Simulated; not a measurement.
# TaBe2 with a Ta vacancy: spectral function in the small cell's zone

Aim: the bands of TaBe2 with a Ta vacancy unfolded onto the small cell's zone, to see what the defect does to them. Spin–orbit coupling is left out of the bands throughout.

Program: an electronic-structure code. Level of theory: DFT, PBEsol, plane-wave PAW, default files, scalar-relativistic. Results are calculated unless marked as measured.

This is a report of a sequence of runs, with most program output left out.

## Step 1: The host crystal

The structure is cubic, space group Fd-3m (No. 227). Conventional cell: a = 6.512 Å, b = 6.512 Å, c = 6.512 Å, α = 90.00°, β = 90.00°, γ = 90.00°. Nearest to Ta lie 12 Be at 2.70 Å and 4 Ta at 2.82 Å. Be has 6 Be at 2.30 Å and 6 Ta at 2.70 Å nearest. Farther neighbours are not listed.

## Step 2: The host crystal

The perfect host is the reference for the supercell.

input.yaml

```yaml
crystal:
  lattice:
    - [0.0, 3.2558657342, 3.2558657342]
    - [3.2558657342, 0.0, 3.2558657342]
    - [3.2558657342, 3.2558657342, 0.0]
  atoms:
    - { symbol: Ta, position: [0.0, 0.0, 0.0] }
    - { symbol: Ta, position: [0.25, 0.25, 0.25] }
    - { symbol: Be, position: [0.625, 0.625, 0.625] }
    - { symbol: Be, position: [0.125, 0.625, 0.625] }
    - { symbol: Be, position: [0.625, 0.625, 0.125] }
    - { symbol: Be, position: [0.625, 0.125, 0.625] }
kpoints:
  mp_grid: { grid: [6, 6, 6] }
scf:
  occupations: { method: fermi_dirac, width: 0.05 }
  n_extra_bands: 4
hamiltonian:
  xc: pbesol
  pseudopotentials: { kind: paw }
output:
  forces: true
  stress: true
```

The run is started by

```
$ dft run input.yaml --threads 2 --pin off --max-ram 6144MiB --backend cpu --events-out ev --progress --plain --runs-dir out
```

It took 0.77 s on 2 threads of Arm Neoverse V2, shared host; peak memory 0.33 GiB.

This step gave:

```
free energy             : -19975.5198 eV
energy at zero smearing : -19975.5079 eV
smearing term TS        : 0.02380 eV
Fermi energy            : 12.67 eV
symmetry operations     : 48
pressure                : -2.930 GPa
```

At -2.9 GPa the cell is away from the equilibrium volume of this level: left free, it would shrink.

## Step 3: Relaxation

System of this step: Ta7Be16. The cell holds 23 atoms: 7 Ta and 16 Be. Cell: a = 6.512 Å, b = 6.512 Å, c = 6.512 Å, α = 90.0°, β = 90.0°, γ = 90.0°. It derives from TaBe2. How the cell was made: vacancy; removed: Ta. Nearest the centre at fractional (0.500, 0.000, 0.500): Be11 at 2.70 Å, Be15 at 2.70 Å, Be9 at 2.70 Å, Be17 at 2.70 Å, Be13 at 2.70 Å, Be16 at 2.70 Å, Be19 at 2.70 Å, Be12 at 2.70 Å.

Atoms near a foreign or missing neighbour move off the ideal sites, so they are relaxed first.

input.yaml

```yaml
crystal:
  lattice:
    - [6.5117314684, 0.0, 0.0]
    - [0.0, 6.5117314684, 0.0]
    - [0.0, 0.0, 6.5117314684]
  atoms:
    - { symbol: Ta, position: [0.0, 0.0, 0.0] }
    - { symbol: Ta, position: [0.5, 0.5, 0.0] }
    - { symbol: Ta, position: [0.0, 0.5, 0.5] }
    - { symbol: Ta, position: [0.25, 0.25, 0.25] }
    - { symbol: Ta, position: [0.75, 0.75, 0.25] }
    - { symbol: Ta, position: [0.75, 0.25, 0.75] }
    - { symbol: Ta, position: [0.25, 0.75, 0.75] }
    - { symbol: Be, position: [0.625, 0.625, 0.625] }
    - { symbol: Be, position: [0.125, 0.125, 0.625] }
    - { symbol: Be, position: [0.125, 0.625, 0.125] }
    - { symbol: Be, position: [0.625, 0.125, 0.125] }
    - { symbol: Be, position: [0.625, 0.375, 0.375] }
    - { symbol: Be, position: [0.125, 0.875, 0.375] }
    - { symbol: Be, position: [0.125, 0.375, 0.875] }
    - { symbol: Be, position: [0.625, 0.875, 0.875] }
    - { symbol: Be, position: [0.375, 0.375, 0.625] }
    - { symbol: Be, position: [0.875, 0.875, 0.625] }
    - { symbol: Be, position: [0.875, 0.375, 0.125] }
    - { symbol: Be, position: [0.375, 0.875, 0.125] }
    - { symbol: Be, position: [0.375, 0.625, 0.375] }
    - { symbol: Be, position: [0.875, 0.125, 0.375] }
    - { symbol: Be, position: [0.875, 0.625, 0.875] }
    - { symbol: Be, position: [0.375, 0.125, 0.875] }
kpoints:
  mp_grid: { grid: [6, 6, 6] }
scf:
  occupations: { method: fermi_dirac, width: 0.05 }
  n_extra_bands: 24
hamiltonian:
  xc: pbesol
  pseudopotentials: { kind: paw }
output:
  forces: true
relax:
  f_tol: 0.04
  max_steps: 40
```

Wall time 52 s (2 threads); peak memory 0.8 GiB.

This run has no spin polarisation although its electron count is odd.

The steps of the relaxation:

```tsv
step	energy less that of the first step (eV)	largest force component (eV/Å)
1	0.0000	0.8214
2	-0.6930	0.2386
3	-0.7454	0.0903
4	-0.7553	0.0036
```

Forces are held to the 24 operations that the run works with; a distortion that breaks them can't arise in this run.

The atoms that moved most (Å):

```tsv
atom	dx	dy	dz	length
Ta6	-0.107	-0.107	-0.107	0.185
Ta5	-0.107	0.107	0.107	0.185
Ta7	0.107	0.107	-0.107	0.185
Ta4	0.107	-0.107	0.107	0.185
Be20	-0.034	-0.080	-0.034	0.093
Be13	-0.080	-0.034	-0.034	0.093
Be19	-0.034	-0.034	-0.080	0.093
Be8	0.034	-0.080	0.034	0.093
```

This step gave:

| Quantity | Value |
| --- | --- |
| free energy | -70092.8291 eV |
| energy at zero smearing | -70092.7723 eV |
| smearing term TS | 0.1135 eV |
| Fermi energy | 11.32 eV |
| symmetry operations | 24 |

The relaxation ends 33 meV an atom lower, with a largest force component of 0.0036 eV/Å.

## Step 4: Unfolding onto the small cell

The supercell folds the bands of 4 small cells together. Projecting each state on the small cell's wave vectors undoes that and gives the initial-state part of what angle-resolved photoemission maps, without matrix elements.

input.yaml

```yaml
crystal:
  lattice:
    - [6.5117314684, 0.0, 0.0]
    - [0.0, 6.5117314684, 0.0]
    - [0.0, 0.0, 6.5117314684]
  atoms:
    - { symbol: Ta, position: [0.0, 0.0, 0.0] }
    - { symbol: Ta, position: [0.5, 0.5, 0.0] }
    - { symbol: Ta, position: [0.0, 0.5, 0.5] }
    - { symbol: Ta, position: [0.2664198235, 0.2335801765, 0.2664198235] }
    - { symbol: Ta, position: [0.7335801765, 0.7664198235, 0.2664198235] }
    - { symbol: Ta, position: [0.7335801765, 0.2335801765, 0.7335801765] }
    - { symbol: Ta, position: [0.2664198235, 0.7664198235, 0.7335801765] }
    - { symbol: Be, position: [0.6301748772, 0.612758257, 0.6301748772] }
    - { symbol: Be, position: [0.112758257, 0.1301748772, 0.6301748772] }
    - { symbol: Be, position: [0.1228207771, 0.6228207771, 0.1228207771] }
    - { symbol: Be, position: [0.6301748772, 0.1301748772, 0.112758257] }
    - { symbol: Be, position: [0.6301748772, 0.387241743, 0.3698251228] }
    - { symbol: Be, position: [0.112758257, 0.8698251228, 0.3698251228] }
    - { symbol: Be, position: [0.1228207771, 0.3771792229, 0.8771792229] }
    - { symbol: Be, position: [0.6301748772, 0.8698251228, 0.887241743] }
    - { symbol: Be, position: [0.3698251228, 0.387241743, 0.6301748772] }
    - { symbol: Be, position: [0.887241743, 0.8698251228, 0.6301748772] }
    - { symbol: Be, position: [0.8771792229, 0.3771792229, 0.1228207771] }
    - { symbol: Be, position: [0.3698251228, 0.8698251228, 0.112758257] }
    - { symbol: Be, position: [0.3698251228, 0.612758257, 0.3698251228] }
    - { symbol: Be, position: [0.887241743, 0.1301748772, 0.3698251228] }
    - { symbol: Be, position: [0.8771792229, 0.6228207771, 0.8771792229] }
    - { symbol: Be, position: [0.3698251228, 0.1301748772, 0.887241743] }
kpoints:
  mp_grid: { grid: [6, 6, 6] }
scf:
  occupations: { method: fermi_dirac, width: 0.05 }
  n_extra_bands: 24
hamiltonian:
  xc: pbesol
  pseudopotentials: { kind: paw }
output:
  forces: true
  stress: true
  dos:
    projected:
      site_lists:
        Ta1: [0, 1, 2]
        Ta4: [3, 4, 5, 6]
        Be8: [7, 8, 10, 11, 12, 14, 15, 16, 18, 19, 20, 22]
        Be10: [9, 13, 17, 21]
    de: 0.05
    e_range: [-30, 12]
    method: { smearing: { sigma: 0.1, scheme: gaussian } }
  eigenstates:
    kpoints:
      - [0.0, 0.0, 0.0]
      - [0.0, 0.1, 0.0]
      - [0.0, 0.2, 0.0]
      - [0.0, 0.3, 0.0]
      - [0.0, 0.4, 0.0]
      - [0.0, 0.5, 0.0]
      # [... 32 more points ...]
      - [0.25, 0.0, 0.0]
      - [0.125, 0.0, 0.0]
    e_range: [-9.0, 4.0]
    unfold: { supercell_matrix: [[-1, 1, 1], [1, -1, 1], [1, 1, -1]] }
  write_density: true
  write_potential: true
  elf: true
  volumetric_format: npy
```

Run time: 82 s. Hardware: 2 threads; peak memory 1.1 GiB; 2.7 min of CPU time.

This step gave:

| Item | Value |
| --- | --- |
| pressure | -8.055 GPa |
| zero of energy | Fermi level |
| share of occupied states in no projected shell | 0.1507 of the occupied states in the window |
| DOS at the Fermi level | 13.98 states/eV/cell |

A(k,E), total over k along the path and E. Zero: Fermi level.

Values in eV⁻¹, 12 rows by 16 columns, each cell a mean:
```
0.9 0.7 1.2 1.2 1.0 1.3 1.2 0.9 0.7 0.8 0.7 1.3 1.8 1.3 1.0 1.2
0.7 0.7 0.9 2.1 2.0 1.3 1.1 0.8 0.7 0.7 0.7 0.8 0.7 1.3 1.4 2.1
0.3 0.3 1.0 1.3 1.5 0.9 0.9 0.4 0.3 0.3 0.3 0.2 0.2 0.7 1.3 1.2
0.2 0.9 1.1 1.8 2.1 2.2 1.3 1.0 0.4 0.1 0.8 1.2 1.0 1.8 2.3 2.2
2.0 1.7 1.7 0.7 1.0 1.6 2.4 2.1 1.8 2.0 1.8 2.4 2.7 2.0 1.6 0.7
4.5 3.2 2.4 2.0 1.6 1.0 1.2 2.0 3.3 4.4 2.4 1.5 1.5 1.1 1.0 1.8
0.9 1.1 0.6 0.5 0.5 1.0 0.9 1.2 1.8 0.9 2.0 1.7 1.3 0.8 0.3 0.3
0.2 0.7 0.8 1.3 1.2 0.3 0.6 1.3 0.2 0.2 0.6 0.4 0.3 0.8 1.3 1.5
0.0 0.1 0.6 0.7 0.5 1.6 1.3 0.2 0.1 0.1 0.1 0.5 0.2 0.7 1.4 0.5
0.1 0.0 0.1 1.2 1.4 1.0 0.6 0.1 0.1 0.1 0.1 0.3 1.5 1.4 0.6 1.5
0.0 0.1 0.7 0.1 0.0 0.0 0.4 0.3 0.0 0.0 0.1 0.7 0.2 0.1 0.0 0.0
0.7 0.7 0.1 0.0 0.0 0.0 0.0 0.6 0.9 0.7 0.8 0.1 0.0 0.0 0.0 0.0
```
Columns: k along the path (Å⁻¹) from 0 to 4.33 (not evenly spaced); rows upwards: E (eV) from -8.7 to 3.7.

Peaks of A(k,E) at the labelled points: for each region the eleven nearest the zero at most, each over 6 % of that point's highest, less those above the energy where the solved bands run out; weight and spread sum the levels within three half widths or 0.3 eV, so near peaks share levels. Peaks of the spectral function, the first 40 of 62 rows:

```tsv
point	weight on	E (eV)	A (1/eV)	weight near the peak	rms spread of levels (eV)
Γ	total	-2.32	19.42	4.5	0.063
Γ	total	-1.62	9.167	1.446	0
Γ	total	-1.08	12.55	1.985	0
Γ	total	1.7	2.115	0.343	0.038
Γ	total	2.1	2.68	0.458	0.05
Γ	total	2.98	3.827	0.606	0
Γ	total	3.58	1.557	0.894	0.064
X	total	-2.3	3.892	0.833	0.077
X	total	-1.92	6.461	1.516	0.141
X	total	-1.62	3.433	0.518	0
X	total	-1.08	2.223	0.338	0
X	total	-0.18	8.06	1.313	0.008
X	total	0.2	6.535	0.997	0
X	total	0.86	4.144	0.638	0
X	total	1.7	5.754	1.219	0.097
X	total	1.94	2.891	2.082	0.182
X	total	2.1	6.284	2.181	0.116
X	total	2.26	6.94	1.851	0.076
U	total	-1.52	0.681	0.308	0.145
U	total	-1.4	0.907	0.232	0.073
U	total	-0.98	1.738	1.157	0.077
U	total	-0.78	5.8	1.301	0.113
U	total	-0.44	3.336	0.743	0.108
U	total	-0.08	4.659	1.139	0.045
U	total	-0.02	4.948	1.139	0.045
U	total	0.3	5.259	1.029	0.078
U	total	0.48	2.23	1.165	0.111
U	total	0.6	1.328	1.165	0.111
U	total	1.42	3.143	1.031	0.134
K	total	-1.52	0.681	0.308	0.145
K	total	-1.4	0.907	0.232	0.073
K	total	-0.98	1.738	1.157	0.077
K	total	-0.78	5.8	1.301	0.113
K	total	-0.44	3.336	0.743	0.108
K	total	-0.08	4.659	1.139	0.045
K	total	-0.02	4.948	1.139	0.045
K	total	0.3	5.259	1.029	0.078
K	total	0.48	2.23	1.165	0.111
K	total	0.6	1.328	1.165	0.111
K	total	1.42	3.143	1.031	0.134
```

The DOS has structure finer than the step of the table below, so its rows give means over 0.5 eV, whole bins alone (the curve runs from -10.5 to 5.22 eV). Peaks (eV: height): total -2.27: 16.9, -0.78: 20.2, 2.62: 14.1, 4.22: 11.3; Ta 5d -2.17: 10.2, -0.78: 14.1, 2.62: 10.5, 4.12: 6.58; Be 2s -5.67: 4.18, -5.28: 4.40, -4.28: 3.02, -2.38: 2.84; Be 2p* -1.27: 2.90, -0.47: 3.18, 0.03: 3.14, 5.12: 2.96; Ta 6s -7.08: 1.45, -4.28: 2.28, -2.88: 1.34, -2.17: 1.45.

* holds the states left over by the projection beside any projected weight of its own, shared among the starred shells. Table of DOS by E, zero at the Fermi level; means over each step; values in states/eV/cell:

```tsv
E (eV)	total	Ta 5d	Be 2s	Be 2p*	Ta 6s	Ta 6p*
-9.5	0	0	0	0	0	0
-9.0	0.0320	8.0e-5	0.0176	1.3e-4	0.0140	1.1e-4
-8.5	0.856	0.00334	0.474	0.00411	0.368	0.00602
-8.0	1.69	0.0169	0.941	0.0101	0.701	0.0206
-7.5	2.09	0.0552	1.18	0.0162	0.810	0.0353
-7.0	3.04	0.159	1.70	0.0303	1.09	0.0609
-6.5	3.51	0.338	2.08	0.0457	0.962	0.0810
-6.0	5.15	0.871	3.32	0.0893	0.735	0.129
-5.5	6.65	1.74	3.83	0.179	0.748	0.161
-5.0	5.24	1.64	2.54	0.209	0.712	0.136
-4.5	6.33	1.98	2.21	0.321	1.64	0.185
-4.0	7.04	2.71	1.93	0.430	1.74	0.227
-3.5	5.43	2.11	1.26	0.427	1.41	0.219
-3.0	8.32	4.22	1.85	0.711	1.19	0.352
-2.5	11.9	6.77	2.27	1.24	1.04	0.593
-2.0	12.4	7.40	1.63	1.60	1.01	0.745
-1.5	13.2	8.07	1.49	2.21	0.422	1.00
-1.0	17.1	11.7	1.54	2.41	0.390	1.12
-0.5	17.2	11.5	1.41	2.72	0.290	1.28
0.0	13.1	8.19	0.797	2.71	0.233	1.23
0.5	6.43	4.11	0.421	1.23	0.110	0.551
1.0	3.23	2.32	0.190	0.470	0.0397	0.208
1.5	7.26	5.47	0.396	0.857	0.155	0.381
2.0	8.07	5.83	0.538	0.974	0.288	0.432
2.5	11.2	8.21	0.633	1.31	0.487	0.579
3.0	11.1	7.80	0.601	1.64	0.368	0.724
3.5	8.43	5.25	0.488	1.60	0.387	0.706
4.0	8.57	5.03	0.458	1.74	0.579	0.767
4.5	9.47	4.67	0.577	2.49	0.634	1.10
```

This run's widths, added to any smearing of the DOS itself: Gaussian 0.1 eV, Lorentzian 0.05 eV. The intensity by binding energy, zero at the Fermi level; values in % of the maximum within 13 eV:

```tsv
binding energy (eV)	21.2 eV	60 eV	1253.6 eV	1486.7 eV	8047.8 eV
-1	0.460	0.459	0.456	0.456	0.469
0	31.9	31.1	31.5	31.5	32.0
1	86.9	86.6	87.1	87.1	87.5
2	54.5	54.9	54.9	54.9	59.3
3	34.9	36.7	34.7	34.6	39.7
4	22.7	24.7	23.4	23.3	31.6
5	15.3	18.0	13.1	13.0	15.8
6	12.3	16.2	8.56	8.34	10.9
7	5.28	7.79	4.26	4.16	10.2
8	1.96	3.13	1.64	1.60	4.84
9	0.101	0.133	0.0894	0.0882	0.171
10	0.0495	0.0582	0.0454	0.0450	0.0642
```

Maxima picked by a test of local sharpness, so broad peaks and shoulders can be missing; peaks within 0.45 eV of a curve's cut are left out. Valence peaks, by row, the first 40 of 54 rows:

```tsv
photon energy (eV)	binding energy (eV)	height (% of the maximum within 13 eV)	main shell	its share (%)
21.2	7.05	5.588	Be 2s	74.29
21.2	5.7	18.86	Ta 5d	55.86
21.2	5.3	23.78	Ta 5d	64.36
21.2	4.85	17.81	Ta 5d	70.54
21.2	4.25	26.03	Ta 5d	75.7
21.2	3.75	23.42	Ta 5d	81.37
21.2	2.8	41.12	Ta 5d	86.64
21.2	2.25	74.37	Ta 5d	89.91
21.2	1.25	75.82	Ta 5d	91.29
21.2	0.75	100	Ta 5d	92.76
60	7.85	4.148	Be 2s	89.14
60	7.55	5.248	Be 2s	86.45
60	7.05	8.301	Be 2s	80.3
60	5.7	23.72	Be 2s	54.44
60	5.3	28.52	Ta 5d	53.51
60	4.85	20.72	Ta 5d	60.5
60	4.25	29.36	Ta 5d	66.93
60	3.75	25.41	Ta 5d	74.82
60	2.8	43.15	Ta 5d	82.35
60	2.25	75.76	Ta 5d	88.04
60	1.25	75.02	Ta 5d	92.04
60	0.75	100	Ta 5d	92.53
1254	7.05	4.475	Ta 6s	47.57
1254	5.7	14.49	Ta 5d	76.73
1254	5.3	19.01	Ta 5d	84.95
1254	4.85	16.22	Ta 5d	81.74
1254	4.2	25.7	Ta 5d	81.64
1254	3.75	23.53	Ta 5d	85.47
1254	2.8	40.72	Ta 5d	92.35
1254	2.2	74.75	Ta 5d	95.19
1254	0.75	100	Ta 5d	97.89
1487	7.05	4.37	Ta 6s	50.09
1487	5.7	14.22	Ta 5d	78.25
1487	5.3	18.73	Ta 5d	86.3
1487	4.85	16.09	Ta 5d	82.47
1487	4.2	25.61	Ta 5d	82.01
1487	3.75	23.48	Ta 5d	85.73
1487	2.8	40.65	Ta 5d	92.6
1487	2.2	74.74	Ta 5d	95.3
1487	0.75	100	Ta 5d	97.99
```

Shapes are the site's partial DOS without matrix elements, which overweights lines from ligand s bands. Intensity, Ta L-beta5 against emission energy less the core level's binding energy, zero at the Fermi level; read off at these points:

```tsv
emission energy less the core level's binding energy (eV)	intensity, Ta L-beta5 (% of the unpolarised maximum)
-10.0	11.9
-9.5	13.6
-9.0	15.6
-8.5	18.1
-8.0	21.1
-7.5	24.8
-7.0	29.2
-6.5	34.3
-6.0	40.2
-5.5	46.7
-5.0	53.8
-4.5	61.5
-4.0	69.7
-3.5	78.1
-3.0	86.2
-2.5	93.3
-2.0	98.2
-1.5	100.0
-1.0	97.8
-0.5	91.5
0.0	82.0
0.5	70.7
1.0	59.4
```

Window up to 5.2 eV. Shell moments, by row:

```tsv
element	shell	occupied states an atom	centre of occupied part (eV)	rms width of occupied part (eV)	centre up to the window's top (eV)	rms width up to the window's top (eV)
Be	2s	1.002	-4.386	2.149	-3.372	3.243
Ta	6s	1.1	-4.515	2.063	-2.949	3.704
Ta	6p*	0.4994	-1.946	1.693	0.5936	3.002
Ta	5d	4.677	-1.955	1.519	0.1337	2.694
Be	2p*	0.4391	-1.677	1.374	0.8707	2.809
```

Shapes are the site's partial DOS without matrix elements, which overweights lines from ligand s bands. Emission peaks, by row:

```tsv
line	energy (eV)	height (%)
Ta L-beta5	-1.5	100
```

Valence density in the ac plane at fractional y = 0.000, through the centre, with atoms of Ta within 0.45 Å of it. It is the smooth field of the valence electrons, not physical close to the nuclei.

Ten steps, logarithmic in the rise over the least value, from '0' (0.0 e/Å³) to '9' (4.3 e/Å³), each cell a mean:
```
997444433333444589
985444433333444478
654444333333444445
444433333333333444
444433322223333444
444333221112233444
333332110011233333
333332100001123333
333332100000123333
333332100000123333
333332110001223333
444332211111233344
444333222222333444
444433333333333444
444443333333344444
765444433333444457
996444433333444589
997444433333444699
```
Columns run along a (6.5 Å), rows up along c (6.5 Å). Atoms in or near the plane, at fractional coordinates: Ta at (0.00, 0.00).

[end of part 1 of 2]

[Logs are printed without paths, hosts, clocks, repeated set-up lines and the standing remarks that a program may print on its own settings, such as how far it seeks lower states.]

[Hosts, paths, dates, database ids (printed as entryN), source tags and the programs' standing remarks are cut or masked in the printed files.]

[Maps of the electrostatic potential energy from the program leave out the sawtooth potential of an applied field or a dipole correction, so their vacuum need not be flat; work functions include it.]
